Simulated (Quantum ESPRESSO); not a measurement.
Records of electronic-structure calculations.

```json
{"subject": "Monolayer GeSe, strain +2 %: surface electronic structure", "lattice_ang": [[3.8964, 0.0, 0.0], [0.0, 4.4676, 0.0], [0.0, 0.0, 17.7838]], "atoms": [["Ge", 0.25, 0.3944, 0.5688], ["Se", 0.75, 0.0026, 0.5699], ["Se", 0.25, 0.5026, 0.4301], ["Ge", 0.75, 0.8944, 0.4312]], "method": "DFT, PBEsol, plane waves, ultrasoft GBRV pseudopotentials, scalar-relativistic", "program": "Quantum ESPRESSO 7.5", "settings_of_one_run": "cutoff 544.2 eV, 8×6×1 k-mesh, fd occupations, smearing width 0.02 eV, gbrv-pbesol-1.5, 28 bands, photon energies (21.2, 60, 100, 1486.7, 8047.8) eV, gaussian fwhm 0.6 eV, lorentzian fwhm at zero 0.05 eV, lorentzian slope 0.08 eV per eV, sample temperature 77 K, light linear, emission gaussian fwhm 0.3 eV, emission angle 75 deg from the normal, DOS method Gaussian", "notes": "At 1486.7 eV the valence spectrum has its highest listed peaks within 13 eV at 0.8 eV (Se 4p), 2.3 eV (Se 4p), 3.2 eV (Se 4p), 7.7 eV (Ge 4s) and 12.8 eV (Se 4s), and the deeper Ge 3d line at 24.2 eV is higher still (without the spin–orbit splitting that a measurement shows). The affinity uses the Kohn–Sham gap, which is too small, so the true affinity is lower and the true ionisation potential usually higher.", "results": {"ionisation_potential": "4.74 eV", "electron_affinity_kohn_sham": "3.53 eV"}}
```

Measured cost of this study's runs, whether or not they are used above (GeSe, 4 atoms, cutoff 544.2 eV), on shared hosts:

| program | run | level | k-mesh | hardware | wall time |
| --- | --- | --- | --- | --- | --- |
| Quantum ESPRESSO's pw.x | relaxation of atoms | PBEsol+D3(BJ) | 6×6×1 | 4 MPI ranks of Intel Xeon at 2.70GHz | 8.2 min |
| Quantum ESPRESSO's pw.x | SCF | PBEsol | 8×6×1 | 4 MPI ranks of Intel Xeon at 2.70GHz | 65 s |
| Quantum ESPRESSO's pp.x and average.x | post-processing | PBEsol | 8×6×1 | 1 thread of Intel Xeon at 2.70GHz | 4.7 s |
| Quantum ESPRESSO's projwfc.x | projections | PBEsol | 8×6×1 | 4 MPI ranks of Intel Xeon at 2.70GHz | 2.5 s |
| Quantum ESPRESSO's pw.x | bands at fixed density | PBEsol | – | 4 MPI ranks of Intel Xeon at 2.70GHz | 98 s |

Each time is that of one step. Some steps read the files of earlier runs, which need not all be listed here.

[Logs are printed without paths, hosts, clocks, repeated set-up lines and the standing remarks that a program may print on its own settings, such as how far it seeks lower states.]

[Hosts, paths, dates, database ids (printed as entryN), source tags and the programs' standing remarks are cut or masked in the printed files.]

[Maps of the electrostatic potential energy from the unnamed code leave out the sawtooth potential of an applied field or a dipole correction, so their vacuum need not be flat; work functions include it.]
